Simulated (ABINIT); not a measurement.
SnS2 (P-3m1), treated twice.

The structure is trigonal, space group P-3m1 (No. 164). The conventional cell has a = 3.646 Å, b = 3.646 Å, c = 5.893 Å, α = 90.00°, β = 90.00°, γ = 120.00°. Nearest to Sn lie 6 S at 2.58 Å. Nearest to S lie 3 Sn at 2.58 Å. Farther neighbours and most contacts between anions are not listed.

```
Sn S
1.0
     3.64560    0.00000    0.00000
    -1.82280    3.15718    0.00000
     0.00000    0.00000    5.89340
Sn S
1 2
Direct
  0.00000 0.00000 0.00000
  0.33333 0.66667 0.25224
  0.66667 0.33333 0.74776
```

 The runs that relaxed it are not among those shown.

The first (ABINIT, G0W0 on PBE, norm-conserving files, 3×3×2 mesh, 194 bands, screening to 163.3 eV, Godby-Needs plasmon pole) moved the gap on the mesh from 1.88 eV to 2.76 eV.

What gap does the second give (ABINIT, evGW on PBE, norm-conserving files, 3×3×2 mesh, 194 bands, screening to 163.3 eV, Godby-Needs plasmon pole, carried to self-consistency)?

3.02 eV, that is +0.26 eV from the first. Updating W too weakens the screening and widens the gap further.

A denser mesh or path gives a starting gap of 1.38 eV: the GW mesh misses a band edge, so its gaps are not the fundamental one.

The 3×3×2 mesh is coarse for this cell, which bears on the long-range parts of exchange and screening.

Wall times in the study that this comes from, which may hold more runs than are used here (ABINIT, PBE, SnS2, 3 atoms, cutoff 38 Ha), all on 8 MPI ranks of Intel Xeon Platinum 8259CL at 2.50GHz (Skylake/Cascade Lake), shared host:

| run | k-mesh | bands | screening cutoff | frequencies | runs | wall time |
| --- | --- | --- | --- | --- | --- | --- |
| SCF | 6×6×4 | – | – | – | 1 | 24 s |
| states at fixed density | 3×3×2 | 202 | – | – | 1 | 1.7 min |
| screening | 3×3×2 | 194 | 6 Ha | plasmon pole | 1 | 30 s |
| G0W0 self-energy | 3×3×2 | 194 | 6 Ha | plasmon pole | 1 | 15 s |
| screening, one cycle | 3×3×2 | 194 | 6 Ha | plasmon pole | 4 | 12 to 23 s each |
| evGW self-energy, one cycle | 3×3×2 | 194 | 6 Ha | plasmon pole | 2 | 80 to 84 s each |

Each time is that of one step. Some steps read the files of earlier runs, which need not all be listed here.

[Paths, hosts, dates, memory and timing lines, banners, echoed tables and standing remarks are left out of the program output.]

[Logs are printed without paths, hosts, clocks, repeated set-up lines and the standing remarks that a program may print on its own settings, such as how far it seeks lower states.]

[Runs of the session that timed out or met a known fault of the program may be left out.]

[Hosts, paths, dates, database ids (printed as entryN), source tags and the programs' standing remarks are cut or masked in the printed files.]

[G0W0 gaps are taken among the corrected bands and points alone; a level outside them can change the order at an edge.]

[Where the unnamed code stands beside ABINIT at settings called matched, ABINIT's density can come from a denser mesh and the files from another edition; pairs whose starting gaps differed by over 0.03 eV were left out, so agreement reads better than it is.]
